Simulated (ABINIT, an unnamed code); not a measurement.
# Quasiparticle gap of RbH (Fm-3m) in ABINIT, part 2 of 3

Wanted: ground state, empty states, screening and self-energy for RbH (Fm-3m).

ABINIT 10.8.3.22 (patched build); LDA and many-body steps on it, plane waves. Known limits of the many-body steps: not at the basis limit; no spin-orbit coupling.

So far. Step 2 (Ground state): The gap is direct, at (0.500, 0.000, 0.000).

The database entry behind the starting cell differs from later determinations by our own check (0.1 to 0.3 % short, probably kX units), so it need not match the best structure at ambient conditions.

### Step 3. Bands along the symmetry lines

Level of this step: DFT, LDA, plane waves, norm-conserving pseudopotentials (ABINIT).

Levels along a band path, at the cheap level, show where the edges lie and whether the meshes to come will hold them.

Input file run.abi:

```
acell 3*1.0 Angstrom
rprim 
  -0.000000000000 3.018500000000 3.018500000000
  3.018500000000 -0.000000000000 3.018500000000
  3.018500000000 3.018500000000 0.000000000000
ntypat 2
znucl 37 1
natom 2
typat 1 2
xred 
  0.000000000000 0.000000000000 0.000000000000
  0.500000000000 0.500000000000 0.500000000000
pp_dirpath "pseudos"
pseudos "Rb.upf, H.upf"
ecut 31
iscf -2
irdden 1
kptopt 0
nkpt 50
kpt 
  0.00000000 0.00000000 0.00000000
  0.06250000 0.00000000 0.06250000
  0.12500000 0.00000000 0.12500000
  0.18750000 0.00000000 0.18750000
  0.25000000 0.00000000 0.25000000
  0.31250000 0.00000000 0.31250000
  0.37500000 0.00000000 0.37500000
  0.43750000 0.00000000 0.43750000
  0.50000000 0.00000000 0.50000000
  0.51562500 0.03125000 0.51562500
  0.53125000 0.06250000 0.53125000
  0.54687500 0.09375000 0.54687500
  0.56250000 0.12500000 0.56250000
  0.57812500 0.15625000 0.57812500
  0.59375000 0.18750000 0.59375000
  0.60937500 0.21875000 0.60937500
  0.62500000 0.25000000 0.62500000
  0.37500000 0.37500000 0.75000000
  0.32812500 0.32812500 0.65625000
  0.28125000 0.28125000 0.56250000
  0.23437500 0.23437500 0.46875000
  0.18750000 0.18750000 0.37500000
  0.14062500 0.14062500 0.28125000
  0.09375000 0.09375000 0.18750000
  0.04687500 0.04687500 0.09375000
  0.00000000 0.00000000 0.00000000
  0.06250000 0.06250000 0.06250000
  0.12500000 0.12500000 0.12500000
  0.18750000 0.18750000 0.18750000
  0.25000000 0.25000000 0.25000000
  0.31250000 0.31250000 0.31250000
  0.37500000 0.37500000 0.37500000
  0.43750000 0.43750000 0.43750000
  0.50000000 0.50000000 0.50000000
  0.50000000 0.46875000 0.53125000
  0.50000000 0.43750000 0.56250000
  0.50000000 0.40625000 0.59375000
  0.50000000 0.37500000 0.62500000
  0.50000000 0.34375000 0.65625000
  0.50000000 0.31250000 0.68750000
  0.50000000 0.28125000 0.71875000
  0.50000000 0.25000000 0.75000000
  0.50000000 0.21875000 0.71875000
  0.50000000 0.18750000 0.68750000
  0.50000000 0.15625000 0.65625000
  0.50000000 0.12500000 0.62500000
  0.50000000 0.09375000 0.59375000
  0.50000000 0.06250000 0.56250000
  0.50000000 0.03125000 0.53125000
  0.50000000 0.00000000 0.50000000
istwfk *1
nband 12
nbdbuf 2
tolwfr 1e-08
nstep 40
prtwf 0
prtvol 0
indata_prefix "in"
outdata_prefix "out"
tmpdata_prefix "tmp"
```

Started as:

```bash
$ abinit run.abi > log
```

Numbers of over 12 decimals in the logs are rounded to 6 here.

The log of the run:

```text
.Version 10.8.3.22 of ABINIT. v10.8.2 released Aug 2026.

 Symmetries : space group Fm -3 m (#225); Bravais cF (face-center cubic)
[... echo of the input left out ...]
== DATASET  1 ==================================================================
-   mpi_nproc: 1, omp_nthreads: -1 (-1 if OMP is not activated)

--- !DatasetInfo
iteration_state: {dtset: 1, }
dimensions: {natom: 2, nkpt: 50, mband: 12, nsppol: 1, nspinor: 1, nspden: 1, mpw: 3119, }
cutoff_energies: {ecut:  31.0, pawecutdg:  -1.0, }
electrons: {nelect:   1.00000000E+01, charge:   0.00000000E+00, occopt:   1.00000000E+00, tsmear:   1.00000000E-02, }

 Real(R)+Recip(G) space primitive vectors, cartesian coordinates (Bohr,Bohr^-1):
 R(1)=  0.0000000  5.7041383  5.7041383  G(1)= -0.0876557  0.0876557  0.0876557
 R(2)=  5.7041383  0.0000000  5.7041383  G(2)=  0.0876557 -0.0876557  0.0876557
 R(3)=  5.7041383  5.7041383  0.0000000  G(3)=  0.0876557  0.0876557 -0.0876557
 Unit cell volume ucvol=  3.7119331E+02 bohr^3
 Angles (23,13,12)=  6.00000000E+01  6.00000000E+01  6.00000000E+01 degrees

 getcut: wavevector=  0.0000  0.0000  0.0000  ngfft=  45  45  45
         ecut(hartree)=     31.000   => boxcut(ratio)=   2.17621

--- Pseudopotential description ------------------------------------------------
- Rb Generated using ONCVPSP code by D. R. Hamann
- 37.00000   9.00000  180309                  znucl, zion, pspdat
12 -1012 2 -1 2226                            pspcod,pspxc,lmax,lloc,mmax
     nproj     2     2     2
  pspatm : epsatm=   34.43095479
         --- l  ekb(1:nproj) -->
             0    9.016699   -0.508289
             1    3.217695   -0.387021
             2    1.152608   -1.054299
 pspatm: atomic psp has been read  and splines computed

- H Generated using ONCVPSP code by D. R. Hamann
-  1.00000   1.00000  180309                  znucl, zion, pspdat
12 -1012 1 -1 1180                            pspcod,pspxc,lmax,lloc,mmax
     nproj     2     1     0
  pspatm : epsatm=    0.35439867
         --- l  ekb(1:nproj) -->
[...]
1   -0.275071
 pspatm: atomic psp has been read  and splines computed

--------------------------------------------------------------------------------

================================================================================
 prteigrs : about to open file out_EIG
 Non-SCF case, kpt    1 (  0.00000  0.00000  0.00000), residuals and eigenvalues=
  6.98E-09  1.85E-09  2.81E-09  6.75E-09  3.07E-09  3.07E-09  9.18E-10  4.59E-09
  4.73E-09  6.55E-09  7.11E-08  1.44E-06
 -9.8069E-01 -3.8849E-01 -3.8849E-01 -3.8849E-01 -9.3776E-02  2.2017E-01
  2.2210E-01  2.2210E-01  2.2210E-01  2.9067E-01  2.9067E-01  3.6560E-01
 Non-SCF case, kpt    2 (  0.06250  0.00000  0.06250), residuals and eigenvalues=
  3.34E-09  3.70E-09  1.19E-09  1.85E-09  6.72E-09  7.68E-09  1.16E-09  1.03E-09
  4.16E-09  5.55E-09  1.20E-08  4.05E-06
 -9.8062E-01 -3.8929E-01 -3.8873E-01 -3.8873E-01 -9.0880E-02  2.1406E-01
[...]
Non-SCF case, kpt    3 (  0.12500  0.00000  0.12500), residuals and eigenvalues=
  1.13E-09  3.39E-09  1.78E-09  4.11E-09  2.25E-09  7.87E-09  1.00E-09  3.75E-09
  9.34E-09  1.68E-09  1.79E-08  7.59E-05
[...]
Non-SCF case, kpt   49 (  0.50000  0.03125  0.53125), residuals and eigenvalues=
[...]
Non-SCF case, kpt   50 (  0.50000  0.00000  0.50000), residuals and eigenvalues=
[...]
-9.7879E-01 -4.0498E-01 -3.9468E-01 -3.9468E-01 -4.8369E-02  1.3536E-01
  1.6599E-01  2.9820E-01  2.9820E-01  3.0906E-01  3.4414E-01  3.6300E-01

--- !ResultsGS
iteration_state: {dtset: 1, }
comment   : Summary of ground state results
lattice_vectors:
- [ -0.0000000,   5.7041383,   5.7041383, ]
- [  5.7041383,  -0.0000000,   5.7041383, ]
- [  5.7041383,   5.7041383,   0.0000000, ]
lattice_lengths: [   8.06687,    8.06687,    8.06687, ]
lattice_angles: [ 60.000,  60.000,  60.000, ] # degrees, (23, 13, 12)
lattice_volume:   3.7119331E+02
convergence: {deltae:  0.000E+00, res2:  0.000E+00, residm:  9.927E-09, diffor:  0.000E+00, }
etotal    :  -2.76958452E+01
entropy   :   0.00000000E+00
fermie    :  -2.02276083E-02
cartesian_stress_tensor: null
pressure_GPa: null
xred      :
- [  0.0000E+00,   0.0000E+00,   0.0000E+00, Rb]
- [  5.0000E-01,   5.0000E-01,   5.0000E-01,  H]
cartesian_forces: null
force_length_stats: {min: null, max: null, mean: null, }

 Integrated electronic density in atomic spheres:
 ------------------------------------------------
 Atom  Sphere_radius  Integrated_density
[...]
================================================================================

 ----iterations are completed or convergence reached----

 Mean square residual over all n,k,spin=   43.950E-10; max=  99.266E-10
 reduced coordinates (array xred) for    2 atoms
       0.000000000000      0.000000000000      0.000000000000
       0.500000000000      0.500000000000      0.500000000000

 cartesian coordinates (angstrom) at end:
[...]
length scales=  1.889726125908  1.889726125908  1.889726125908 bohr
              =  1.000000000000  1.000000000000  1.000000000000 angstroms
 prteigrs : about to open file out_EIG
 Eigenvalues (hartree) for nkpt=  50  k points:
 kpt#   1, nband= 12, wtk=  1.00000, kpt=  0.0000  0.0000  0.0000 (reduced coord)
[...]
kpt#   2, nband= 12, wtk=  1.00000, kpt=  0.0625  0.0000  0.0625 (reduced coord)
[...]
kpt#   3, nband= 12, wtk=  1.00000, kpt=  0.1250  0.0000  0.1250 (reduced coord)
[...]
kpt#  49, nband= 12, wtk=  1.00000, kpt=  0.5000  0.0313  0.5313 (reduced coord)
  -0.97879   -0.40489   -0.39478   -0.39471   -0.04792    0.13559    0.16561    0.28333
   0.29900    0.31892    0.35127    0.36297
 kpt#  50, nband= 12, wtk=  1.00000, kpt=  0.5000  0.0000  0.5000 (reduced coord)
  -0.97879   -0.40498   -0.39468   -0.39468   -0.04837    0.13536    0.16599    0.29820
   0.29820    0.30906    0.34414    0.36300

== END DATASET(S) ==============================================================
================================================================================

 -outvars: echo values of variables after computation  --------
            nband          12
             nkpt          50
          spgroup         225
 [... the other variables as echoed above ...]

 Calculation completed.
```

Hardware: 1 MPI rank of Intel Xeon Platinum 8259CL at 2.50GHz (Skylake/Cascade Lake), shared host.

Numbers from this step:

```
gap                        : 2.536 eV
k of the valence top       : 0.5, 0.5, 0.5
k of the conduction bottom : 0.5, 0.5, 0.5
least direct gap           : 2.536 eV
```

The gap is 2.536 eV, as in the run before at this level.

Electronic bands along the path, in eV, zero at the top of the highest filled band; v1 is the highest filled band, c1 the lowest empty one:

| point | v4 | v3 | v2 | v1 | c1 | c2 | c3 | c4 |
| --- | --- | --- | --- | --- | --- | --- | --- | --- |
| Γ | -10.02 | -10.02 | -10.02 | -2.00 | 6.54 | 6.59 | 6.59 | 6.59 |
| halfway | -10.28 | -10.11 | -10.11 | -1.10 | 4.71 | 5.09 | 7.18 | 7.18 |
| X | -10.47 | -10.19 | -10.19 | -0.77 | 4.23 | 5.07 | 8.66 | 8.66 |
| halfway | -10.45 | -10.23 | -10.18 | -0.67 | 4.26 | 4.99 | 7.70 | 8.05 |
| U | -10.39 | -10.31 | -10.15 | -0.45 | 4.08 | 4.83 | 7.29 | 7.49 |
| jump to K | -10.39 | -10.31 | -10.15 | -0.45 | 4.08 | 4.83 | 7.29 | 7.49 |
| halfway | -10.33 | -10.14 | -10.05 | -0.87 | 4.24 | 5.07 | 6.80 | 7.49 |
| Γ | -10.02 | -10.02 | -10.02 | -2.00 | 6.54 | 6.59 | 6.59 | 6.59 |
| halfway | -10.29 | -10.05 | -10.05 | -1.16 | 4.32 | 6.56 | 6.56 | 6.70 |
| L | -10.54 | -10.08 | -10.08 | 0.00 | 2.54 | 6.02 | 6.02 | 7.68 |
| halfway | -10.46 | -10.21 | -10.12 | -0.21 | 3.31 | 5.10 | 6.48 | 8.80 |
| W | -10.33 | -10.33 | -10.21 | -0.41 | 4.60 | 4.60 | 5.89 | 9.75 |
| halfway | -10.43 | -10.23 | -10.20 | -0.60 | 4.33 | 4.92 | 6.77 | 8.99 |
| X | -10.47 | -10.19 | -10.19 | -0.77 | 4.23 | 5.07 | 8.66 | 8.66 |

The electronic bands as a text plot (rows in eV, shown from -8.0 to 7.6 only):

```
    7.3 |     ++++      +++     +++++          ++             +
    6.6 |+++++             ++++++  ++++++++++++      ++++    +
    6.0 |  ++                      +++   ++    ++++++    ++++
    5.3 |    +++     ++         +++        +        +++        ++
    4.7 |     +++++++  +++++++++ ++                    ++++++++
    4.0 |          +++++++++  +++           +           +    ++++
    3.4 |                   ++               +++      ++
    2.7 |                                       ++++++
    2.1 |
    1.4 |
    0.8 |
    0.1 |                                       ******
   -0.5 |         **************             ***      ***********
   -1.2 |    *****              ***         *
   -1.8 |****                      *********
   -2.5 |
   -3.1 |
   -3.8 |
   -4.4 |
   -5.1 |
   -5.7 |
   -6.4 |
   -7.0 |
   -7.7 |
         Γ           X  U|K            Γ         L        W     X
```

### Step 4. Empty states on the mesh, 4×4×4 mesh, 141 bands

The sums over transitions need many empty states on a uniform mesh; this step solves for them.

Input file run.abi:

```
acell 3*1.0 Angstrom
rprim 
  -0.000000000000 3.018500000000 3.018500000000
  3.018500000000 -0.000000000000 3.018500000000
  3.018500000000 3.018500000000 0.000000000000
ntypat 2
znucl 37 1
natom 2
typat 1 2
xred 
  0.000000000000 0.000000000000 0.000000000000
  0.500000000000 0.500000000000 0.500000000000
pp_dirpath "pseudos"
pseudos "Rb.upf, H.upf"
ecut 31
ngkpt 4 4 4
nshiftk 1
shiftk 0 0 0
kptopt 1
chksymbreak 0
iscf -2
irdden 1
istwfk *1
nband 141
nbdbuf 12
tolwfr 1e-09
nstep 60
prtvol 0
indata_prefix "in"
outdata_prefix "out"
tmpdata_prefix "tmp"
```

Started as:

```bash
$ abinit run.abi > log
```

The log of the run:

```text
.Version 10.8.3.22 of ABINIT. v10.8.2 released Aug 2026.

 Symmetries : space group Fm -3 m (#225); Bravais cF (face-center cubic)
[... echo of the input left out ...]
== DATASET  1 ==================================================================
-   mpi_nproc: 1, omp_nthreads: -1 (-1 if OMP is not activated)

--- !DatasetInfo
iteration_state: {dtset: 1, }
dimensions: {natom: 2, nkpt: 8, mband: 141, nsppol: 1, nspinor: 1, nspden: 1, mpw: 3119, }
cutoff_energies: {ecut:  31.0, pawecutdg:  -1.0, }
electrons: {nelect:   1.00000000E+01, charge:   0.00000000E+00, occopt:   1.00000000E+00, tsmear:   1.00000000E-02, }

 Real(R)+Recip(G) space primitive vectors, cartesian coordinates (Bohr,Bohr^-1):
 R(1)=  0.0000000  5.7041383  5.7041383  G(1)= -0.0876557  0.0876557  0.0876557
 R(2)=  5.7041383  0.0000000  5.7041383  G(2)=  0.0876557 -0.0876557  0.0876557
 R(3)=  5.7041383  5.7041383  0.0000000  G(3)=  0.0876557  0.0876557 -0.0876557
 Unit cell volume ucvol=  3.7119331E+02 bohr^3
 Angles (23,13,12)=  6.00000000E+01  6.00000000E+01  6.00000000E+01 degrees

 getcut: wavevector=  0.0000  0.0000  0.0000  ngfft=  45  45  45
         ecut(hartree)=     31.000   => boxcut(ratio)=   2.17621

--- Pseudopotential description ------------------------------------------------
- Rb Generated using ONCVPSP code by D. R. Hamann
- 37.00000   9.00000  180309                  znucl, zion, pspdat
12 -1012 2 -1 2226                            pspcod,pspxc,lmax,lloc,mmax
     nproj     2     2     2
  pspatm : epsatm=   34.43095479
         --- l  ekb(1:nproj) -->
             0    9.016699   -0.508289
             1    3.217695   -0.387021
             2    1.152608   -1.054299
 pspatm: atomic psp has been read  and splines computed

- H Generated using ONCVPSP code by D. R. Hamann
-  1.00000   1.00000  180309                  znucl, zion, pspdat
12 -1012 1 -1 1180                            pspcod,pspxc,lmax,lloc,mmax
     nproj     2     1     0
  pspatm : epsatm=    0.35439867
         --- l  ekb(1:nproj) -->
[...]
1   -0.275071
 pspatm: atomic psp has been read  and splines computed

--------------------------------------------------------------------------------

================================================================================
 prteigrs : about to open file out_EIG
 Non-SCF case, kpt    1 (  0.00000  0.00000  0.00000), residuals and eigenvalues=
  5.02E-11  2.78E-11  3.85E-11  5.34E-11  6.03E-10  9.20E-10  2.22E-11  1.90E-10
  3.18E-10  2.04E-10  7.91E-10  7.17E-10  6.15E-11  1.73E-10  3.24E-10  4.26E-11
  2.07E-11  1.75E-10  1.39E-11  5.09E-11  6.13E-10  8.06E-11  2.71E-10  1.74E-11
[...]
8.90E-10  2.47E-08  2.50E-05  1.58E-09  1.44E-07
 -9.8069E-01 -3.8849E-01 -3.8849E-01 -3.8849E-01 -9.3776E-02  2.2017E-01
  2.2210E-01  2.2210E-01  2.2210E-01  2.9067E-01  2.9067E-01  3.6560E-01
  3.9415E-01  3.9415E-01  3.9415E-01  6.9404E-01  6.9404E-01  6.9404E-01
[...]
3.4019E+00  3.4019E+00  3.4019E+00  3.4042E+00  3.4042E+00  3.4042E+00
  3.4042E+00  3.4042E+00  3.4042E+00  3.4061E+00  3.4061E+00  3.5673E+00
[...]
prteigrs : prtvol=0 or 1, do not print more k-points.

--- !ResultsGS
iteration_state: {dtset: 1, }
comment   : Summary of ground state results
lattice_vectors:
- [ -0.0000000,   5.7041383,   5.7041383, ]
- [  5.7041383,  -0.0000000,   5.7041383, ]
- [  5.7041383,   5.7041383,   0.0000000, ]
lattice_lengths: [   8.06687,    8.06687,    8.06687, ]
lattice_angles: [ 60.000,  60.000,  60.000, ] # degrees, (23, 13, 12)
lattice_volume:   3.7119331E+02
convergence: {deltae:  0.000E+00, res2:  0.000E+00, residm:  9.960E-10, diffor:  0.000E+00, }
etotal    :  -2.76958452E+01
entropy   :   0.00000000E+00
fermie    :  -2.02276083E-02
cartesian_stress_tensor: null
pressure_GPa: null
xred      :
- [  0.0000E+00,   0.0000E+00,   0.0000E+00, Rb]
- [  5.0000E-01,   5.0000E-01,   5.0000E-01,  H]
cartesian_forces: null
force_length_stats: {min: null, max: null, mean: null, }

 Integrated electronic density in atomic spheres:
 ------------------------------------------------
 Atom  Sphere_radius  Integrated_density
[...]
================================================================================

 ----iterations are completed or convergence reached----

 Mean square residual over all n,k,spin=   34.827E-11; max=  99.596E-11
 reduced coordinates (array xred) for    2 atoms
       0.000000000000      0.000000000000      0.000000000000
       0.500000000000      0.500000000000      0.500000000000

 cartesian coordinates (angstrom) at end:
    1      0.000000     0.000000     0.000000
    2      3.018500     3.018500     3.018500
 length scales=  1.889726125908  1.889726125908  1.889726125908 bohr
              =  1.000000000000  1.000000000000  1.000000000000 angstroms
 prteigrs : about to open file out_EIG
 Eigenvalues (hartree) for nkpt=   8  k points:
 kpt#   1, nband=141, wtk=  0.01563, kpt=  0.0000  0.0000  0.0000 (reduced coord)
[...]
3.32764    3.32764    3.34072    3.40098    3.40098    3.40098    3.40188    3.40188
   3.40188    3.40420    3.40420    3.40420    3.40424    3.40424    3.40424    3.40614
   3.40614    3.56729    3.56738    3.60480    3.60480
 prteigrs : prtvol=0 or 1, do not print more k-points.

== END DATASET(S) ==============================================================
================================================================================

 -outvars: echo values of variables after computation  --------
            nband         141
             nkpt           8
          spgroup         225
 [... the other variables as echoed above ...]

 Calculation completed.
```

This step gave:

| Item | Value |
| --- | --- |
| gap | 2.536 eV |
| k of the valence top | 0.5, 0, 0 |
| k of the conduction bottom | 0.5, 0, 0 |
| least direct gap | 2.536 eV |
| k points computed | 8 |
| lowest point of the top converged band, above the valence top | 92.3685 eV |

On this mesh the gap is 2.536 eV.

### Step 5. Screening, 4×4×4 mesh, 129 bands, screening to 176.9 eV

The RPA dielectric matrix is built and inverted for each q.

This step: RPA screening on LDA, plane waves, norm-conserving pseudopotentials.

Changes to run.abi since step 4:

```diff
@@ -20,10 +20,11 @@
 chksymbreak 0
-iscf -2
-irdden 1
 istwfk *1
-nband 141
-nbdbuf 12
-tolwfr 1e-09
-nstep 60
-prtvol 0
+occopt 1
+irdwfk 1
+optdriver 3
+nband 129
+ecuteps 6.5
+inclvkb 2
+awtr 1
+symchi 1
 indata_prefix "in"
```

Started as:

```bash
$ abinit run.abi > log
```

The log of the run:

```text
.Version 10.8.3.22 of ABINIT. v10.8.2 released Aug 2026.

 Symmetries : space group Fm -3 m (#225); Bravais cF (face-center cubic)
[... echo of the input left out ...]
== DATASET  1 ==================================================================
-   mpi_nproc: 1, omp_nthreads: -1 (-1 if OMP is not activated)

--- !DatasetInfo
iteration_state: {dtset: 1, }
dimensions: {natom: 2, nkpt: 8, mband: 129, nsppol: 1, nspinor: 1, nspden: 1, mpw: 3119, }
cutoff_energies: {ecut:  31.0, pawecutdg:  -1.0, }
electrons: {nelect:   1.00000000E+01, charge:   0.00000000E+00, occopt:   1.00000000E+00, tsmear:   1.00000000E-02, }

 SCREENING: Calculation of the susceptibility and dielectric matrices

 Based on a program developped by R.W. Godby, V. Olevano, G. Onida, and L. Reining.
 Incorporated in ABINIT by V. Olevano, G.-M. Rignanese, and M. Torrent.
.Using double precision arithmetic ; gwpc =  8

[... cell and pseudopotentials left out ...]
--------------------------------------------------------------------------------

 ==== K-mesh for the wavefunctions ====
 Number of points in the irreducible wedge :     8
[... list of points left out ...]
 Together with 48 symmetry operations and time-reversal symmetry
 yields    64 points in the full Brillouin Zone.

 ==== Q-mesh for the screening function ====
 Number of points in the irreducible wedge :     8
[... list of points left out ...]
 Together with 48 symmetry operations and time-reversal symmetry
 yields    64 points in the full Brillouin Zone.

 setmesh: FFT mesh size selected  =    30x   30x   30
          total number of points  =        27000

 vcoul_init : cutoff-mode = AUXILIARY_FUNCTION
 q-points for optical limit:   1
     1)      0.000010    0.000020    0.000030

- screening: taking advantage of time-reversal symmetry
- Maximum band index for partially occupied states nbvw = 5
- Remaining bands to be divided among processors   nbcw = 124
- Number of bands treated by each node ~124

 Number of electrons calculated from density =   10.0000; Expected =   10.0000
 average of density, n =  0.026940
 r_s =    2.0694
 omega_plasma =   15.8327 [eV]

 calculating chi0 at frequencies [eV] :
  1    0.000000E+00    0.000000E+00
  2    0.000000E+00    1.583272E+01

--------------------------------------------------------------------------------
  q-point number  1        q = ( 0.000000, 0.000000, 0.000000) [r.l.u.]
--------------------------------------------------------------------------------
[... chi0 elements left out ...]
 For q-point:  0.000010 0.000020 0.000030
  dielectric constant =   2.9006
  dielectric constant without local fields =   3.3193

  Average fulfillment of the sum rule on Im[epsilon] for q-point    1 :     90.27  [%]
[... wings left out ...]
  q-point number  2        q = ( 0.250000, 0.000000, 0.000000) [r.l.u.]
--------------------------------------------------------------------------------
[... chi0 elements left out ...]
  Average fulfillment of the sum rule on Im[epsilon] for q-point    2 :     95.62  [%]

 [... 6 further q-points ...]
```

Numbers from this step:

* ε∞ with local fields, on this mesh, along the program's q direction: 2.901
* the same without local fields: 3.319
* plasma frequency: 15.83 eV
* plane waves in the screening matrix: 283

Local fields lower ε∞ by 13 %.

(Continued in part 3 of 3.)

[Paths, hosts, dates, memory and timing lines, banners, echoed tables and standing remarks are left out of the program output.]

[Logs are printed without paths, hosts, clocks, repeated set-up lines and the standing remarks that a program may print on its own settings, such as how far it seeks lower states.]

[Runs of the session that timed out or met a known fault of the program may be left out.]

[Hosts, paths, dates, database ids (printed as entryN), source tags and the programs' standing remarks are cut or masked in the printed files.]

[G0W0 gaps are taken among the corrected bands and points alone; a level outside them can change the order at an edge.]

[Where the unnamed code stands beside ABINIT at settings called matched, ABINIT's density can come from a denser mesh and the files from another edition; pairs whose starting gaps differed by over 0.03 eV were left out, so agreement reads better than it is.]
